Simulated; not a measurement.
# Cost against accuracy in the optics of BAs

How far do the settings move the optical read-outs of BAs?

Main program and level: unnamed code; DFT, PBE, plane-wave PAW, default files, scalar-relativistic, independent-particle optical response without local fields.

**1. Starting point**

The structure is cubic, space group F-43m (No. 216). The conventional cell has a = 4.777 Å, b = 4.777 Å, c = 4.777 Å, α = 90.00°, β = 90.00°, γ = 90.00°. Nearest to As lie 4 B at 2.07 Å. Nearest to B lie 4 As at 2.07 Å. Farther neighbours are not listed.

Coordinates:

```cif
data_structure
_symmetry_space_group_name_H-M 'P 1'
_symmetry_Int_Tables_number 1
_cell_length_a 3.3778
_cell_length_b 3.3778
_cell_length_c 3.3778
_cell_angle_alpha 60.000
_cell_angle_beta 60.000
_cell_angle_gamma 60.000
_cell_volume 27.25
loop_
_atom_site_label
_atom_site_type_symbol
_atom_site_fract_x
_atom_site_fract_y
_atom_site_fract_z
_atom_site_occupancy
As1 As 0.75000 0.75000 0.75000 1
B2 B 0.00000 0.00000 0.00000 1
```

**2. Spectrum**

With the density converged, the vertical transitions are summed over the zone.

File input.yaml:

```yaml
crystal:
  lattice:
    - [0.0, 2.3885, 2.3885]
    - [2.3885, 0.0, 2.3885]
    - [2.3885, 2.3885, 0.0]
  atoms:
    - { symbol: As, position: [0.75, 0.75, 0.75] }
    - { symbol: B, position: [0.0, 0.0, 0.0] }
kpoints:
  mp_grid: { grid: [8, 8, 8] }
scf:
  occupations: { method: fixed }
hamiltonian:
  xc: pbe
  pseudopotentials: { kind: paw }
output:
  optics:
    e_range: [0, 20]
    de: 0.05
    sigma: 0.1
    nscf_kmesh: { grid: [12, 12, 12] }
    bands: { spectra_wanted_up_to: 20 }
```

On the command line:

```bash
$ dft run input.yaml --threads 4 --pin off --max-ram 8192MiB --backend cpu --events-out ev --progress --plain --runs-dir out
```

Numbers of over 12 decimals in the logs are rounded to 6 here.

Log:

```text
[...]
Crystal: 2 atoms, lattice volume = 27.252 Å³
Basis set: ecut = 420 eV, 531 PW (Γ)
Bands: 13, of which v1, the nominal top of the filled ones, is band 9 counted from 1 (8 counted from 0)
[...]
Space group: F-43m (ITA 216), of the structure as read, at distance tolerance 3.0e-5 Å
k-points: 29 of 512 (time reversal used)
[...]
preconditioner: auto → none  [insulator: Δε(μ)=1.198 eV  Ē_g=12.415 eV  n_scr=8 (ndim 8)  ℏωp=20.1 eV  f_vac=0.001  ε∞_Penn≈3.6]
[...]
SCF 1 converged in 8 iterations: F = -5012.098094 eV  dr2 = 4.41e-12
[...]
SCF converged after 8 iterations
Free energy (F): -5012.098094 eV
[...]
Fermi energy:    11.126702 eV
[...]
(head of the table of spectra)
# eps_inf(xx yy zz) = 10.100309 10.100309 10.100309
# eps_inf_bands = all
# eps_inf_summed_bands(xx yy zz) = 10.061796 10.061796 10.061796
# eps_inf_completed(xx yy zz) = 10.100309 10.100309 10.100309
# k_sum = mesh_cells
# eps2_relative_error = 0.0019
# eps_inf_relative_error = 0.0037
# f_sum_n_eff(xx yy zz) = 8.541911 8.541911 8.541911 of n_electrons = 18.000000
# f_sum_n_eff_momentum_only(xx yy zz) = 8.291066 8.291066 8.291066
# n_bands = 25
# n_bands_set_by = photon_energy
# valid_up_to_ev = 30.975114
# evaluated_top_ev = 73.150000
# all_electron_strengths = true
# band_completion = completed
# lanczos_steps = 6
# wanted_up_to_ev = 20.000000
# change_inside_cells = 0.0001 (estimated)
```

Run time: 5.5 s. Hardware: 4 threads of Arm Neoverse V2, shared host; peak memory 0.59 GiB; 20 s of CPU time.

This step gave:

```
electronic dielectric constant ε∞, mean over x, y and z (by symmetry where fewer were run)                                                          : 10.10
absorption onset, first axis (α over 10⁴ cm⁻¹, or the direct gap if that lies higher)                                                               : 3.281 eV
main peak of Im epsilon, first axis                                                                                                                 : 5.589 eV
photocurrent from vertical transitions in a film 500 nm thick on a perfect mirror (two passes), AM1.5G, no front reflection, all carriers collected : 0.8648 mA/cm²
least direct gap on the mesh                                                                                                                        : 3.281 eV
bands summed                                                                                                                                        : 25
spectra valid up to                                                                                                                                 : 30.98 eV
program's estimate of the k-sum error in Im epsilon                                                                                                 : 0.19 %
electrons in the f-sum                                                                                                                              : 8.542
```

The Im ε, any direction has structure finer than the step of the table below, so its rows give means over 1 eV, whole bins alone (the curve runs from 0 to 20 eV). Peaks (eV: height): 5.6: 48.4.

Table of Im ε, any direction by photon energy; means over each step:

| photon energy (eV) | Im ε, any direction |
| --- | --- |
| 2 | 0 |
| 3 | 0.638 |
| 4 | 8.85 |
| 5 | 19.8 |
| 6 | 24.7 |
| 7 | 11.8 |
| 8 | 6.09 |
| 9 | 3.49 |
| 10 | 2.22 |
| 11 | 1.76 |
| 12 | 1.36 |
| 13 | 1.15 |
| 14 | 0.886 |
| 15 | 0.731 |
| 16 | 0.546 |
| 17 | 0.488 |
| 18 | 0.414 |
| 19 | 0.384 |

**3. Spin-orbit coupling**

Spin-orbit coupling splits p, d and f bands, most on heavy atoms, and doubles the states to solve for.

This step: DFT, PBE, plane-wave PAW, default files, with spin-orbit coupling, independent-particle optical response without local fields.

input.yaml: that of step 2 with these lines changed.

```diff
@@ -14,3 +14,6 @@
   xc: pbe
-  pseudopotentials: { kind: paw }
+  pseudopotentials: { kind: paw_fr }
+magnetization:
+  noncollinear: true
+  spin_orbit: true
 output:
```

Log:

```text
[...]
Crystal: 2 atoms, lattice volume = 27.252 Å³
Basis set: ecut = 420 eV, 531 PW (Γ)
Bands: 26, of which v1, the nominal top of the filled ones, is band 18 counted from 1 (17 counted from 0)
[...]
k-points: 29 of 512 (time reversal used)
[...]
SCF 1 converged in 9 iterations: F = -5012.224295 eV  dr2 = 3.59e-13
[...]
SCF converged after 9 iterations
Magnetization: |M| = 0.0000 μB,  M = (+0.0000, +0.0000, +0.0000) μB
[...]
Free energy (F): -5012.224295 eV
[...]
Fermi energy:    11.191029 eV
[...]
(head of the table of spectra)
# eps_inf(xx yy zz) = 10.101986 10.101986 10.101986
# eps_inf_bands = all
# eps_inf_summed_bands(xx yy zz) = 10.062743 10.062743 10.062743
# eps_inf_completed(xx yy zz) = 10.101986 10.101986 10.101986
# k_sum = mesh_cells
# eps2_relative_error = 0.0017
# eps_inf_relative_error = 0.0037
# f_sum_n_eff(xx yy zz) = 8.502620 8.502620 8.502620 of n_electrons = 18.000000
# f_sum_n_eff_momentum_only(xx yy zz) = 8.275951 8.275951 8.275951
# n_bands = 49
# n_bands_set_by = photon_energy
# valid_up_to_ev = 30.926864
# evaluated_top_ev = 73.600000
# all_electron_strengths = true
# band_completion = completed
# lanczos_steps = 6
# wanted_up_to_ev = 20.000000
# change_inside_cells = 0.0001 (estimated)
```

Run time: 30 s. Hardware: 4 threads; peak memory 1 GiB.

Numbers from this step:

```
absorption onset, first axis (α over 10⁴ cm⁻¹, or the direct gap if that lies higher)                                                               : 3.104 eV
photocurrent from vertical transitions in a film 500 nm thick on a perfect mirror (two passes), AM1.5G, no front reflection, all carriers collected : 1.362 mA/cm²
least direct gap on the mesh                                                                                                                        : 3.075 eV
bands summed                                                                                                                                        : 49
spectra valid up to                                                                                                                                 : 30.93 eV
program's estimate of the k-sum error in Im epsilon                                                                                                 : 0.17 %
electrons in the f-sum                                                                                                                              : 8.503
```

The Im ε has structure finer than the step of the table below, so its rows give means over 0.5 eV, whole bins alone (the curve runs from 0 to 20 eV). Peaks (eV: height): base run 5.60: 48.4; spin-orbit coupling 5.60: 48.2.

The runs together. The Im ε by photon energy; means over each step:

| photon energy (eV) | base run | spin-orbit coupling |
| --- | --- | --- |
| 2.5 | 0 | 0 |
| 3.0 | 0.0618 | 0.221 |
| 3.5 | 3.71 | 3.66 |
| 4.0 | 8.68 | 8.67 |
| 4.5 | 14.6 | 14.5 |
| 5.0 | 18.0 | 18.0 |
| 5.5 | 34.8 | 34.7 |
| 6.0 | 20.7 | 20.7 |
| 6.5 | 14.8 | 14.7 |
| 7.0 | 11.5 | 11.5 |
| 7.5 | 8.54 | 8.54 |
| 8.0 | 5.98 | 5.99 |
| 8.5 | 4.47 | 4.48 |
| 9.0 | 3.44 | 3.45 |
| 9.5 | 2.74 | 2.74 |
| 10.0 | 2.22 | 2.22 |
| 10.5 | 1.75 | 1.75 |
| 11.0 | 1.85 | 1.86 |
| 11.5 | 1.59 | 1.59 |
| 12.0 | 1.33 | 1.33 |
| 12.5 | 1.24 | 1.24 |
| 13.0 | 1.17 | 1.17 |
| 13.5 | 1.01 | 1.01 |
| 14.0 | 0.881 | 0.884 |
| 14.5 | 0.797 | 0.796 |
| 15.0 | 0.741 | 0.738 |
| 15.5 | 0.641 | 0.643 |
| 16.0 | 0.531 | 0.533 |
| 16.5 | 0.506 | 0.507 |
| 17.0 | 0.496 | 0.496 |
| 17.5 | 0.444 | 0.445 |
| 18.0 | 0.410 | 0.411 |
| 18.5 | 0.400 | 0.400 |
| 19.0 | 0.384 | 0.384 |
| 19.5 | 0.355 | 0.355 |

ε∞ stays at 10.1, the least direct gap goes from 3.28 to 3.08 eV, the onset goes from 3.28 to 3.10 eV and the main peak stays at 5.59 eV, at 5.5 times the base run's time.

**4. Static response with local fields, r2SCAN**

Perturbation theory gives the static response with local fields and the functional's kernel, and it needs no empty bands.

This step: DFT, r2SCAN, plane-wave PAW, default files, scalar-relativistic, static field response by perturbation theory with local fields.

input.yaml, the sections that differ from step 3:

```yaml
hamiltonian:
  xc: r2scan
  pseudopotentials: { kind: paw }
dielectric: {}
# crystal, kpoints, scf: as in step 3
# magnetization: removed
# output: removed
```

Log:

```text
[...]
Crystal: 2 atoms, lattice volume = 27.252 Å³
Basis set: ecut = 500 eV, 701 PW (Γ), exchange–correlation on 100×100×100 points (64 copies of the dense FFT grid, shifted against one another)
Bands: 13, of which v1, the nominal top of the filled ones, is band 9 counted from 1 (8 counted from 0)
[...]
k-points: 95 of 512 (irreducible under 4 space group operations, time reversal used)
[...]
SCF 1 converged in 8 iterations: F = -5021.339366 eV  dr2 = 1.25e-11
[...]
DFPT response loops at Γ: preconditioner auto → none (the input reference at scf.mixing.eps_inf says where Resta's filter doesn't serve); β = 0.50; Broyden in place of MSR1
[...]
Bands: 10, of which v1, the nominal top of the filled ones, is band 9 counted from 1 (8 counted from 0)
k-points: 60 of 512 (irreducible under 6 space group operations, time reversal used)
[...]
SCF 1 converged in 3 iterations: F = -5021.341260 eV  dr2 = 3.56e-8
[...]
SCF converged after 8 iterations
Free energy (F): -5021.339366 eV
[...]
Fermi energy:    11.038712 eV
[...]
ε∞ (high-frequency dielectric tensor):
[...]
solved inside a basis spanned on kpoints, on 8×8×8 k-points, its susceptibility summed on 12×12×12: ε∞ is read to err by 3.2e-2, Z* by 1.5e-2 e (field_mesh: kpoints solves on kpoints); Z* is corrected for what the basis lacks
```

Run time: 17 s. Hardware: 4 threads; peak memory 0.61 GiB; 62 s of CPU time.

Read-outs, printed or worked out from the files:

| Property | Result |
| --- | --- |
| electronic dielectric constant ε∞, mean over x, y and z (by symmetry where fewer were run) | 9.302 |

ε∞ with local fields:

```
9.30 0.00 0.00
0.00 9.30 0.00
0.00 0.00 9.30
```

Diagonal elements. Born, by row:

| atom | Z*xx (e) | Z*yy (e) | Z*zz (e) |
| --- | --- | --- | --- |
| As1 | 0.385 | 0.385 | 0.385 |
| B2 | -0.385 | -0.385 | -0.385 |

The ε∞ with local fields is isotropic, 9.30.

**5. All-electron LAPW**

An all-electron basis checks the pseudopotential approximation; it sums at mesh points, without interpolation.

This step: DFT, PBE, all-electron LAPW, scalar-relativistic, independent-particle optical response without local fields.

input.yaml, the sections that differ from step 4:

```yaml
hamiltonian:
  xc: pbe
  pseudopotentials: { kind: all_electron, lapw: {} }
output:
  optics:
    e_range: [0, 20]
    de: 0.05
    sigma: 0.1
    nscf_kmesh: { grid: [14, 14, 14] }
    bands: { spectra_wanted_up_to: 20 }
# crystal, kpoints, scf: as in step 4
# dielectric: removed
```

Log:

```text
[...]
Crystal: 2 atoms, lattice volume = 27.252 Å³
Basis set: ecut = 373.250555 eV, 459 PW (Γ), exchange–correlation at level 2
Bands: 18, of which v1, the nominal top of the filled ones, is band 14 counted from 1 (13 counted from 0)
[...]
k-points: 29 of 512 (time reversal used)
[...]
SCF 1 converged in 9 iterations: F = -62200.165960 eV  dr2 = 4.06e-13
[...]
SCF converged after 9 iterations
Free energy (F): -62200.165960 eV
[...]
Fermi energy:    11.725265 eV
[...]
(head of the table of spectra)
# eps_inf(xx yy zz) = 10.069201 10.069201 10.069201
# eps_inf_bands = summed_not_served
# eps_inf_summed_bands(xx yy zz) = 10.069201 10.069201 10.069201
# eps_inf_relative_error = 0.0043
# f_sum_n_eff(xx yy zz) = 9.693160 9.693160 9.693160 of n_electrons = 28.000000
# n_bands = 35
# n_bands_set_by = photon_energy
# valid_up_to_ev = 37.899515
# evaluated_top_ev = 229.750000
```

The job ended after 8.8 s (4 threads; peak memory 0.36 GiB; 33 s of CPU time).

This step gave:

```
electronic dielectric constant ε∞, mean over x, y and z (by symmetry where fewer were run) : 10.07
least direct gap on the mesh                                                               : 3.284 eV
bands summed                                                                               : 35
spectra valid up to                                                                        : 37.90 eV
electrons in the f-sum                                                                     : 9.693
```

The sum runs over mesh points 0.16 Å⁻¹ apart with no interpolation, so peaks are partly noise of the mesh and static values carry its error.

The Im ε has structure finer than the step of the table below, so its rows give means over 0.5 eV, whole bins alone (the curve runs from 0 to 20 eV). Peaks (eV: height): base run 5.60: 48.4; all-electron LAPW 5.05: 24.9, 5.55: 54.7, 6.30: 39.8.

The runs together. Im ε against photon energy; means over each step:

| photon energy (eV) | base run | all-electron LAPW |
| --- | --- | --- |
| 2.5 | 0 | 0 |
| 3.0 | 0.0618 | 0.120 |
| 3.5 | 3.71 | 4.25 |
| 4.0 | 8.68 | 7.87 |
| 4.5 | 14.6 | 14.2 |
| 5.0 | 18.0 | 19.6 |
| 5.5 | 34.8 | 34.1 |
| 6.0 | 20.7 | 18.0 |
| 6.5 | 14.8 | 19.6 |
| 7.0 | 11.5 | 8.41 |
| 7.5 | 8.54 | 7.77 |
| 8.0 | 5.98 | 7.30 |
| 8.5 | 4.47 | 4.62 |
| 9.0 | 3.44 | 3.92 |
| 9.5 | 2.74 | 2.00 |
| 10.0 | 2.22 | 1.72 |
| 10.5 | 1.75 | 2.42 |
| 11.0 | 1.85 | 1.84 |
| 11.5 | 1.59 | 1.78 |
| 12.0 | 1.33 | 1.08 |
| 12.5 | 1.24 | 1.24 |
| 13.0 | 1.17 | 1.17 |
| 13.5 | 1.01 | 1.11 |
| 14.0 | 0.881 | 0.840 |
| 14.5 | 0.797 | 0.708 |
| 15.0 | 0.741 | 0.850 |
| 15.5 | 0.641 | 0.643 |
| 16.0 | 0.531 | 0.456 |
| 16.5 | 0.506 | 0.537 |
| 17.0 | 0.496 | 0.513 |
| 17.5 | 0.444 | 0.425 |
| 18.0 | 0.410 | 0.446 |
| 18.5 | 0.400 | 0.375 |
| 19.0 | 0.384 | 0.341 |
| 19.5 | 0.355 | 0.417 |

ε∞ stays at 10.1 and the least direct gap stays at 3.28 eV, at 1.6 times the base run's time. This run lacks the estimate for the higher bands; the summed bands alone gave 10.1 in the other. Part of this change is the error of a sum at mesh points without interpolation, not the method.

**6. Norm-conserving files**

Against step 2, at the same geometry, the potentials and the cutoff change.

Another family of potentials for the same physics.

This step: DFT, PBE, plane waves, norm-conserving files, scalar-relativistic, independent-particle optical response without local fields.

input.yaml, the sections that differ from step 5:

```yaml
hamiltonian:
  xc: pbe
  pseudopotentials: { kind: nc }
output:
  optics:
    e_range: [0, 20]
    de: 0.05
    sigma: 0.1
    nscf_kmesh: { grid: [12, 12, 12] }
    bands: { spectra_wanted_up_to: 20 }
# crystal, kpoints, scf: as in step 5
```

The cutoff isn't typed and follows the default for these files.

Log:

```text
[...]
Crystal: 2 atoms, lattice volume = 27.252 Å³
Basis set: ecut = 1142.878222 eV, 2421 PW (Γ)
Bands: 13, of which v1, the nominal top of the filled ones, is band 9 counted from 1 (8 counted from 0)
[...]
k-points: 29 of 512 (time reversal used)
[...]
SCF 1 converged in 7 iterations: F = -2967.313779 eV  dr2 = 1.12e-8
[...]
SCF converged after 7 iterations
Free energy (F): -2967.313779 eV
[...]
Fermi energy:    11.347510 eV
[...]
(head of the table of spectra)
# eps_inf(xx yy zz) = 10.057624 10.057624 10.057624
# eps_inf_bands = all
# eps_inf_summed_bands(xx yy zz) = 9.994825 9.994825 9.994825
# eps_inf_completed(xx yy zz) = 10.057624 10.057624 10.057624
# k_sum = mesh_cells
# eps2_relative_error = 0.0019
# eps_inf_relative_error = 0.0037
# f_sum_n_eff(xx yy zz) = 9.460457 9.460457 9.460457 of n_electrons = 18.000000
# f_sum_n_eff_momentum_only(xx yy zz) = 8.228413 8.228413 8.228413
# n_bands = 26
# n_bands_set_by = photon_energy
# valid_up_to_ev = 31.785876
# evaluated_top_ev = 74.850000
# band_completion = completed
# lanczos_steps = 10
# wanted_up_to_ev = 20.000000
# change_inside_cells = 0.0001 (estimated)
```

The job ended after 9.2 s (4 threads; peak memory 0.67 GiB; 35 s of CPU time).

Numbers from this step:

| Quantity | Value |
| --- | --- |
| electronic dielectric constant ε∞, mean over x, y and z (by symmetry where fewer were run) | 10.06 |
| absorption onset, first axis (α over 10⁴ cm⁻¹, or the direct gap if that lies higher) | 3.287 eV |
| main peak of Im epsilon, first axis | 5.594 eV |
| photocurrent from vertical transitions in a film 500 nm thick on a perfect mirror (two passes), AM1.5G, no front reflection, all carriers collected | 0.8504 mA/cm² |
| least direct gap on the mesh | 3.287 eV |
| bands summed | 26 |
| spectra valid up to | 31.79 eV |
| program's estimate of the k-sum error in Im epsilon | 0.19 % |
| electrons in the f-sum | 9.460 |

The Im ε has structure finer than the step of the table below, so its rows give means over 0.5 eV, whole bins alone (the curve runs from 0 to 20 eV). Peaks (eV: height): base run 5.60: 48.4; norm-conserving files 5.60: 48.2.

The runs together. The Im ε by photon energy; means over each step:

| photon energy (eV) | base run | norm-conserving files |
| --- | --- | --- |
| 2.5 | 0 | 0 |
| 3.0 | 0.0618 | 0.0549 |
| 3.5 | 3.71 | 3.63 |
| 4.0 | 8.68 | 8.58 |
| 4.5 | 14.6 | 14.4 |
| 5.0 | 18.0 | 17.8 |
| 5.5 | 34.8 | 34.4 |
| 6.0 | 20.7 | 20.7 |
| 6.5 | 14.8 | 14.7 |
| 7.0 | 11.5 | 11.4 |
| 7.5 | 8.54 | 8.50 |
| 8.0 | 5.98 | 5.94 |
| 8.5 | 4.47 | 4.44 |
| 9.0 | 3.44 | 3.41 |
| 9.5 | 2.74 | 2.71 |
| 10.0 | 2.22 | 2.19 |
| 10.5 | 1.75 | 1.73 |
| 11.0 | 1.85 | 1.82 |
| 11.5 | 1.59 | 1.57 |
| 12.0 | 1.33 | 1.30 |
| 12.5 | 1.24 | 1.22 |
| 13.0 | 1.17 | 1.14 |
| 13.5 | 1.01 | 0.989 |
| 14.0 | 0.881 | 0.859 |
| 14.5 | 0.797 | 0.775 |
| 15.0 | 0.741 | 0.719 |
| 15.5 | 0.641 | 0.623 |
| 16.0 | 0.531 | 0.515 |
| 16.5 | 0.506 | 0.488 |
| 17.0 | 0.496 | 0.477 |
| 17.5 | 0.444 | 0.428 |
| 18.0 | 0.410 | 0.396 |
| 18.5 | 0.400 | 0.385 |
| 19.0 | 0.384 | 0.369 |
| 19.5 | 0.355 | 0.340 |

ε∞ stays at 10.1, the least direct gap hardly moves (3.281 to 3.287 eV), the onset hardly moves (3.281 to 3.287 eV) and the main peak stays at 5.59 eV, at 1.7 times the base run's time.

**7. Runs side by side**

Missteps, static runs and runs along another axis are left out of this table.

Times are for 4 threads of Arm Neoverse V2, shared host. Results by setting:

| no. | run | least direct gap on the mesh (eV) | electronic dielectric constant ε∞, mean over x, y and z (by symmetry where fewer were run) | time | memory (GiB) |
| --- | --- | --- | --- | --- | --- |
| 1 | spectrum | 3.281 | 10.10 | 5.5 s | 0.59 |
| 2 | spin-orbit coupling | 3.075 | 10.10 | 30 s | 1.0 |
| 3 | all-electron LAPW (k not converged) | 3.284 | 10.07 | 8.8 s | 0.36 |
| 4 | norm-conserving files | 3.287 | 10.06 | 9.2 s | 0.67 |

**8. Outcome**

```yaml
electronic_dielectric_constant_eps_infinity_mean_over_x_y_and_z_by_symmetry_where_fewer_were_run_independent_particles: 10.1
absorption_onset_first_axis_alpha_over_1e4_cm_minus1_or_the_direct_gap_if_that_lies_higher: 3.28 eV
main_peak_of_im_epsilon_first_axis: 5.59 eV
photocurrent_from_vertical_transitions_in_a_film_500_nm_thick_on_a_perfect_mirror_two_passes_am1p5g_no_front_reflection_all_carriers_collected: 0.865 mA/cm²
electronic_dielectric_constant_eps_infinity_mean_over_x_y_and_z_by_symmetry_where_fewer_were_run_static_response_with_local_fields_r2scan: 9.30
```

What this shows: ε∞ changes by under 1 % in “norm-conserving files”, “all-electron LAPW” and “spin-orbit coupling”. Lines 0.1 eV wide carry a tail of absorption under the direct gap, past the threshold already at 3.20 eV. Across the runs of step 7 the least direct gap on the mesh runs from 3.08 eV (spin-orbit coupling) to 3.29 eV (norm-conserving files), while the wall time spans a factor of 5.5. In the base spectrum excitons and phonon-assisted transitions are missing, and so are local fields; PBE gaps are as a rule too small, which pulls the onset down and ε∞ up. In the base run ε includes the program's bounded estimate of what the bands above those summed add.

[Logs are printed without paths, hosts, clocks, repeated set-up lines and the standing remarks that a program may print on its own settings, such as how far it seeks lower states.]

[Hosts, paths, dates, database ids (printed as entryN), source tags and the programs' standing remarks are cut or masked in the printed files.]
